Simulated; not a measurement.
# From LDA to G0W0: CaTiO3 (I4/mcm)

Aim: the quasiparticle gap of CaTiO3 (I4/mcm), starting from LDA.

Method: LDA, then G0W0 on it, plane waves, PAW.

## Step 1: Set-up

Symmetry: I4/mcm, No. 140, tetragonal system. Conventional cell: a = 5.498 Å, b = 5.498 Å, c = 7.783 Å, α = 90.00°, β = 90.00°, γ = 90.00°. Nearest to Ca lie 12 O at 2.63 to 2.87 Å. Nearest to Ti lie 6 O at 1.95 Å. Nearest to O lie 2 Ti at 1.95 Å and 4 Ca at 2.75 Å. O has 2 Ti at 1.95 Å and 4 Ca at 2.63 to 2.87 Å nearest. Farther neighbours and most contacts between anions are not listed.

Coordinates:

```cif
data_structure
_symmetry_space_group_name_H-M 'I4/mcm'
_symmetry_Int_Tables_number 140
_cell_length_a 5.4984
_cell_length_b 5.4984
_cell_length_c 7.7828
_cell_angle_alpha 90.000
_cell_angle_beta 90.000
_cell_angle_gamma 90.000
_cell_volume 235.29
loop_
_atom_site_label
_atom_site_type_symbol
_atom_site_symmetry_multiplicity
_atom_site_Wyckoff_symbol
_atom_site_fract_x
_atom_site_fract_y
_atom_site_fract_z
_atom_site_occupancy
Ca1 Ca 4 b 0.00000 0.50000 0.25000 1
Ti1 Ti 4 c 0.00000 0.00000 0.00000 1
O1 O 4 a 0.00000 0.00000 0.25000 1
O2 O 8 h 0.22840 0.72840 0.00000 1
```

The cell and positions come from the Crystallography Open Database and are kept as given unless a step says otherwise. The default PAW set here is soft_2. Its files were made with PBE.

## Step 2: The LDA band structure

Levels along a band path and on the mesh show where this functional puts the band edges.

This step: DFT, LDA, plane waves, PAW.

input.yaml reads:

```yaml
crystal:
  lattice:
    - [-2.7492, 2.7492, 3.8914]
    - [2.7492, -2.7492, 3.8914]
    - [2.7492, 2.7492, -3.8914]
  atoms:
    - { symbol: Ca, position: [0.75, 0.25, 0.5] }
    - { symbol: Ca, position: [0.25, 0.75, 0.5] }
    - { symbol: Ti, position: [0.0, 0.0, 0.0] }
    - { symbol: Ti, position: [0.5, 0.5, 0.0] }
    - { symbol: O, position: [0.25, 0.25, 0.0] }
    - { symbol: O, position: [0.75, 0.75, 0.0] }
    - { symbol: O, position: [0.7284, 0.2284, 0.9568] }
    - { symbol: O, position: [0.2284, 0.2716, 0.5] }
    - { symbol: O, position: [0.2716, 0.7716, 0.0432] }
    - { symbol: O, position: [0.7716, 0.7284, 0.5] }
kpoints:
  mp_grid: { grid: [6, 6, 6] }
  band_path:
    path:
      - [[0.0, 0.0, 0.0], [0.0, 0.0, 0.5], [0.25, 0.25, 0.25], [0.0, 0.5, 0.0], [0.0, 0.0, 0.0], [0.5, 0.5, -0.5], [0.37477884, 0.62522116, -0.37477884]]
      - [[-0.37477884, 0.37477884, 0.37477884], [0.0, 0.0, 0.0]]
      - [[0.0, 0.0, 0.5], [-0.24955767, 0.24955767, 0.5]]
      - [[0.5, 0.5, -0.24955767], [0.5, 0.5, -0.5]]
    npoints: 10
hamiltonian:
  xc: lda
scf:
  occupations: { method: fermi_dirac, width: 0.02 }
  n_extra_bands: 7
output:
  eigenvalues: true
  write_density: true
  write_potential: true
  elf: true
  volumetric_format: npy
```

Started as:

```console
$ dft run input.yaml --threads 3 --pin off --max-ram 64512MiB --backend cuda --events-out ev --progress --plain --runs-dir out --devices 1 --max-vram 24GiB  # rebuilt from the run's record
```

Numbers of over 12 decimals in the logs are rounded to 6 here.

Output:

```text
scf.n_extra_bands = 7 over 40 filled bands (N_el = 80.0): the run solves 47 bands
GPUs: using 1 of 1 available (devices: 1).
Engine: dft, x86_64-unknown-linux-gnu
Pseudopotentials: kind: paw
Pseudopotential: Ca, paw, valence charge 10, recommended cutoff 420 eV (normal), Ca.paw
Pseudopotential: Ti, paw, valence charge 12, recommended cutoff 420 eV (normal), Ti.paw
Pseudopotential: O, paw, valence charge 6, recommended cutoff 420 eV (normal), O.paw
Functional definition: SPW92
  exchange = slater_x
  correlation = pw_c
device memory: the entry about to start is reckoned to put 2.5 GiB on a device that reports 68.0 GiB free (of which the cap on the GPU budget leaves the run 24.0 GiB)
GPU FFT provider: cuFFT
GPU libraries: cuBLAS 13.8.2, cuFFT 12.4.0, cuSOLVER 12.3.4
Crystal: 10 atoms, lattice volume = 117.646 Å³
Basis set: ecut = 420 eV, 2277 PW (Γ)
Bands: 47, of which v1, the nominal top of the filled ones, is band 40 counted from 1 (39 counted from 0)
Symmetry: 16 space group operations
Space group: I4/mcm (ITA 140), of the structure as read, at distance tolerance 4.9e-5 Å
k-points: 30 of 216
Non-local potential: Ca, projectors of the file, l = 0: 3, l = 1: 2, l = 2: 2
Non-local potential: Ti, projectors of the file, l = 0: 3, l = 1: 2, l = 2: 3, l = 3: 1
Non-local potential: O, projectors of the file, l = 0: 2, l = 1: 2, l = 2: 1
PAW form: soft (Blöchl's): semilocal exchange-correlation on the pseudo side does not see the compensation charge
PAW frozen core: Ca, regenerated for the run's functional, and the local potential with it (the file was generated under x = pbe(κ = 0.804, μ = 0.219515), c = pbe(β = 0.066725))
PAW frozen core: Ti, regenerated for the run's functional, and the local potential with it (the file was generated under x = pbe(κ = 0.804, μ = 0.219515), c = pbe(β = 0.066725))
PAW frozen core: O, regenerated for the run's functional, and the local potential with it (the file was generated under x = pbe(κ = 0.804, μ = 0.219515), c = pbe(β = 0.066725))
PAW one-centre angular grid: Ca, 110 points (default); XC on 64 Gauss nodes
PAW one-centre angular grid: Ti, 590 points (default); XC on 64 Gauss nodes
PAW one-centre angular grid: O, 110 points (default); XC on 64 Gauss nodes
Initial density: superposition of atomic densities (neutral atoms: chi_scale 0, normalization atom), corrected by the library's trained network
Initial wavefunctions: pseudopotential atomic-orbital guess
GPU buffer pool allocated for 64000 grid points (all kernels)
GPU transforms: local potential and band sums: pruned to the plane-wave sphere, on 40×40×40
Functional: x = slater, c = lda
SCF iter   1: F=—  HF=-11794.521485 eV  |F-HF|=—  |Δ(HF+E_count)|=         —  Δρ=2.03e-2  dr2=4.64e-1  ethr=1.77e-3  ⟨swp⟩=14.2  Hψ=7125  notcnv=0
preconditioner: auto → Resta (q_TF=auto, 2.558 Å⁻¹)  ε∞=5.7  [insulator: Δε(μ)=1.600 eV  Ē_g=12.215 eV  σ=0.020 eV  W_gap=1.00  n_scr=26 (ndim 8)  ℏωp=26.5 eV  f_vac=0.001  D(μ)=0.00/eV (n_scr^D=0)  ε∞_Penn≈5.7]
SCF iter   2: F=—  HF=-11794.427652 eV  |F-HF|=—  |Δ(HF+E_count)|=   9.38e-2  Δρ=5.15e-3  dr2=3.19e-2  ethr=5.80e-4  ⟨swp⟩=2.6  Hψ=2386  notcnv=0  defer=30
SCF iter   3: F=—  HF=-11794.421609 eV  |F-HF|=—  |Δ(HF+E_count)|=   6.04e-3  Δρ=1.97e-3  dr2=3.53e-3  ethr=3.99e-5  ⟨swp⟩=2.0  Hψ=2078  notcnv=0  defer=30
SCF iter   4: F=—  HF=-11794.420928 eV  |F-HF|=—  |Δ(HF+E_count)|=   6.81e-4  Δρ=2.12e-4  dr2=2.85e-5  ethr=4.41e-6  ⟨swp⟩=2.1  Hψ=1677  notcnv=0  defer=30
SCF iter   5: F=—  HF=-11794.420663 eV  |F-HF|=—  |Δ(HF+E_count)|=   2.65e-4  Δρ=4.54e-5  dr2=2.45e-6  ethr=3.56e-8  ⟨swp⟩=2.0  Hψ=1827  notcnv=0  defer=30
SCF iter   6: F=—  HF=-11794.420664 eV  |F-HF|=—  |Δ(HF+E_count)|=   6.29e-7  Δρ=9.52e-6  dr2=1.36e-7  ethr=3.06e-9  ⟨swp⟩=2.3  Hψ=1856  notcnv=0  defer=30
SCF iter   7: F=-11794.420664 eV  HF=-11794.420664 eV  |F-HF|=1.06e-8  |Δ(HF+E_count)|=  9.51e-10  Δρ=3.93e-6  dr2=1.45e-8  ethr=1.25e-10  ⟨swp⟩=8.6  Hψ=3877  notcnv=0
SCF 1 converged in 7 iterations: F = -11794.420664 eV  dr2 = 1.45e-8
  greatest PAW one-centre occupation: 0.999 electrons in one spin orbital (limit 2), on the Ti atom at site 3 (counted from 0), in its partial waves of l = 0
device memory: the entry about to start is reckoned to put 6.4 GiB on a device that reports 67.2 GiB free (of which the cap on the GPU budget leaves the run 24.0 GiB)
NSCF: frozen V_eff on 94 k-points, pencils in batches of 32, up to order 208
SCF converged after 7 iterations
Free energy (F): -11794.420664 eV
Harris-Foulkes:  -11794.420664 eV  (|F-HF|=1.06e-8)
Internal energy: -11794.420664 eV  (E = F + TS)
E sigma→0 (E₀):  -11794.420664 eV
Fermi energy:    9.517364 eV
--- Per-component energies (eV) ---
  E_band       = -601.724036
  E_kinetic    = 2141.708236
  E_local      = -4965.300824  (includes V_loc(G=0)·N_el)
  E_nonlocal   = 443.410678
  E_hartree    = 1806.020258
  E_xc         = -902.943181
  E_vxc        = -1148.162191  (∫ρ·V_xc dr)
  E_paw        = -4506.202052  (= ΣΔE_a)
  E_vpaw       = -685.437933  (= ΣTr[D̂ρ^β])
  E_aug_tail   = 0.015250  (compensation charges beyond the density's cutoff)
  E_ewald      = -5812.928791
  E_core_change = 1.799761  (= ΣΔE_core)
  E_smearing   = -0.000000  (= −TS)
  E_closure    = 0.000000  (closes the sum)
  Σ components = -11794.420664   (vs F -11794.420664, Δ=0.00e0)
--- Band table (eV; the first three rows and the last of 30) ---
  k-point 0: bands = [... 36 lower, 8.1743, 8.4543, 8.5797, 8.5797, 10.4429, 10.4429, 10.4490, 12.6994, ... 3 higher]
  k-point 1: bands = [... 36 lower, 8.0375, 8.2260, 8.2625, 8.5790, 10.4754, 11.0032, 11.0245, 12.6789, ... 3 higher]
  k-point 2: bands = [... 36 lower, 7.4911, 7.9153, 7.9230, 8.5461, 10.5509, 11.9228, 11.9406, 12.4190, ... 3 higher]
  k-point 29: bands = [... 36 lower, 6.8804, 7.9201, 7.9201, 8.4649, 10.6221, 12.2838, 12.2838, 12.4762, ... 3 higher]
```

Run time: 7.5 s. Hardware: 1 × NVIDIA H100 80GB HBM3 (shared by 3 runs) with 3 threads of AMD EPYC 7R13 (Zen 3), shared host; peak memory 0.98 GiB; 8.3 s of CPU time.

This step gave:

```
filled bands         : 40
gap                  : 1.860 eV
valence top at       : k = (0.000, 0.000, 0.100)
conduction bottom at : Γ
least direct gap     : 1.863 eV
```

Over mesh and path the gap is 1.860 eV, from k = (0.000, 0.000, 0.100) to k = Γ. The least direct gap found is 1.863 eV, at k = Γ. On the 6×6×6 mesh alone the same run gives 1.863 eV, so that mesh misses an edge of LDA: 1.863 − 1.860 = +0.003 eV.

The electronic bands at the labelled points (eV, zero at the top of the highest nominally filled band):

| point | band 37 | band 38 | band 39 | band 40 | band 41 | band 42 | band 43 | band 44 |
| --- | --- | --- | --- | --- | --- | --- | --- | --- |
| Γ | -0.41 | -0.13 | 0.00 | 0.00 | 1.86 | 1.86 | 1.87 | 4.12 |
| halfway | -0.67 | -0.62 | -0.61 | -0.02 | 1.93 | 2.90 | 2.92 | 3.96 |
| X | -1.69 | -0.71 | -0.69 | -0.06 | 2.01 | 3.73 | 3.74 | 3.75 |
| halfway | -1.35 | -1.06 | -0.91 | -0.19 | 2.33 | 3.58 | 3.74 | 3.75 |
| P | -1.29 | -1.29 | -0.64 | -0.64 | 2.99 | 2.99 | 3.75 | 3.75 |
| halfway | -1.14 | -1.14 | -0.63 | -0.63 | 3.09 | 3.09 | 3.58 | 3.58 |
| N | -0.85 | -0.85 | -0.59 | -0.59 | 3.30 | 3.30 | 3.36 | 3.36 |
| halfway | -0.80 | -0.38 | -0.38 | -0.20 | 2.38 | 2.47 | 2.48 | 4.06 |
| Γ | -0.41 | -0.13 | 0.00 | 0.00 | 1.86 | 1.86 | 1.87 | 4.12 |
| halfway | -0.66 | -0.57 | -0.57 | -0.12 | 1.95 | 2.91 | 2.91 | 4.04 |
| M | -1.70 | -0.66 | -0.66 | -0.12 | 2.04 | 3.70 | 3.70 | 3.89 |
| halfway | -1.61 | -0.89 | -0.76 | -0.17 | 2.20 | 3.65 | 3.67 | 3.87 |
| S | -1.44 | -1.20 | -0.93 | -0.31 | 2.58 | 3.49 | 3.55 | 3.84 |
| jump to S0 | -1.44 | -1.20 | -0.93 | -0.31 | 2.58 | 3.49 | 3.55 | 3.84 |
| halfway | -0.85 | -0.60 | -0.52 | -0.25 | 2.49 | 2.63 | 2.86 | 3.82 |
| Γ | -0.41 | -0.13 | 0.00 | 0.00 | 1.86 | 1.86 | 1.87 | 4.12 |
| jump to X | -1.69 | -0.71 | -0.69 | -0.06 | 2.01 | 3.73 | 3.74 | 3.75 |
| halfway | -1.33 | -1.04 | -0.92 | -0.19 | 2.32 | 3.55 | 3.74 | 3.74 |
| R | -1.30 | -1.27 | -0.64 | -0.63 | 2.96 | 3.00 | 3.71 | 3.82 |
| jump to G | -1.30 | -1.27 | -0.64 | -0.63 | 2.96 | 3.00 | 3.71 | 3.82 |
| halfway | -1.35 | -1.02 | -0.88 | -0.23 | 2.35 | 3.52 | 3.69 | 3.84 |
| M | -1.70 | -0.66 | -0.66 | -0.12 | 2.04 | 3.70 | 3.70 | 3.89 |

Valence density in the ac plane of the conventional cell at fractional y = 0.000, with atoms of Ca and Ti and O within 0.2 Å of it. It is the smooth field of the valence electrons, not physical close to the nuclei.

Ten even steps from '_' (0.04 × 1e0 e/Å³) to '@' (9.43 × 1e0 e/Å³), each cell a mean:
```
%%==______________________::##
--..________________________::
______________________________
::..________..--::__________::
**--______..--**++::______..++
**--______..==**++::______..++
::..________..--::__________::
______________________________
::..________________________::
%%==______________________::##
@@++..____________________--%%
++::______________________..==
..__________________________..
..____________....__________..
==::________::++==..______..--
##--______..==**++::______..**
==::________--++==..______..--
..____________....__________..
..____________________________
++::______________________..==
@@++..____________________--%%
```
Columns run along a (5.5 Å), rows up along c (7.8 Å), edges of the conventional cell, whose origin can differ from the input's. Atoms in or near the plane, at fractional coordinates: Ca at (0.50, 0.75), Ca at (0.50, 0.25), Ti at (0.00, 0.00), Ti at (0.00, 0.50), O at (0.00, 0.25), O at (0.00, 0.75).

Electrostatic potential energy in the ac plane of the conventional cell at fractional y = 0.000, with atoms of Ca and Ti and O within 0.2 Å of it. With pseudopotentials it is smooth inside the atoms' cores, unlike the true potential.

Values in eV, 21 rows by 15 columns, each cell a mean:
```
-30 -25  -8   8  12  13  13  12  12  13  13  11   1 -19 -29
-21 -13   2  10  12  11  10   8   9  11  12  11   7  -6 -18
 -1   4   9  11  11   7   1  -4  -1   5   9  11  11   7   1
-15   0  11  12   8  -1 -19 -33 -27  -8   6  11  12   8 -10
-40 -19   9  12   6 -10 -39 -49 -46 -23   1  10  12  -5 -33
-40 -20   9  12   6 -10 -40 -49 -47 -23   1  10  12  -5 -34
-17   0  12  12   8  -1 -20 -35 -28  -9   5  11  12   7 -11
  0   5   9  11  11   7   1  -5  -2   5   9  11  11   7   1
-20 -12   2  10  12  11   9   8   9  10  12  11   7  -6 -18
-30 -25  -8   8  12  13  13  12  12  13  13  11   1 -19 -29
-32 -27 -10   8  13  13  13  13  13  13  13  11  -1 -22 -31
-27 -21  -3   9  12  12  12  11  11  12  13  11   4 -14 -26
-10  -3   6  11  11  10   7   4   5   8  11  11   9   1  -8
 -2   6  11  12  10   4  -7 -17 -12  -1   8  11  12   9   1
-29 -10  11  12   7  -6 -31 -45 -40 -16   3  10  12   2 -24
-45 -22   8  12   6 -12 -42 -49 -48 -26   0  10  12  -7 -37
-30 -11  11  12   7  -6 -32 -46 -41 -17   3  10  12   1 -25
 -3   6  11  12   9   4  -8 -18 -14  -1   8  11  12   9   1
 -9  -2   7  11  11  10   6   4   5   8  11  11   9   2  -7
-27 -20  -3   9  12  12  11  11  11  12  13  11   4 -13 -25
-32 -27 -10   8  13  13  13  13  13  13  13  11  -1 -22 -31
```
Columns run along a (5.5 Å; values clipped at the 3rd and 97th percentile), rows up along c (7.8 Å), edges of the conventional cell, whose origin can differ from the input's. Atoms in or near the plane, at fractional coordinates: Ca at (0.50, 0.75), Ca at (0.50, 0.25), Ti at (0.00, 0.00), Ti at (0.00, 0.50), O at (0.00, 0.25), O at (0.00, 0.75).

(Continued in part 2 of 2.)

[Paths, hosts, dates, memory and timing lines, banners, echoed tables and standing remarks are left out of the program output.]

[Logs are printed without paths, hosts, clocks, repeated set-up lines and the standing remarks that a program may print on its own settings, such as how far it seeks lower states.]

[Runs of the session that timed out or met a known fault of the program may be left out.]

[Cells called generated may have been cut or substituted from an entry of the Crystallography Open Database or the Materials Project.]

[Hosts, paths, dates, database ids (printed as entryN), source tags and the programs' standing remarks are cut or masked in the printed files.]

[Where an RPA ε∞ is given, it is that of the G0W0 mesh and is not shown converged in it. Names of k-points follow the symmetry that the program found, which can be lower than the space group named. Band edges on a path are those of the sampled points; other points can move an edge, and change direct to indirect where valleys lie close.]

[Hybrid gaps are those of their k-mesh and are not shown converged in it.]
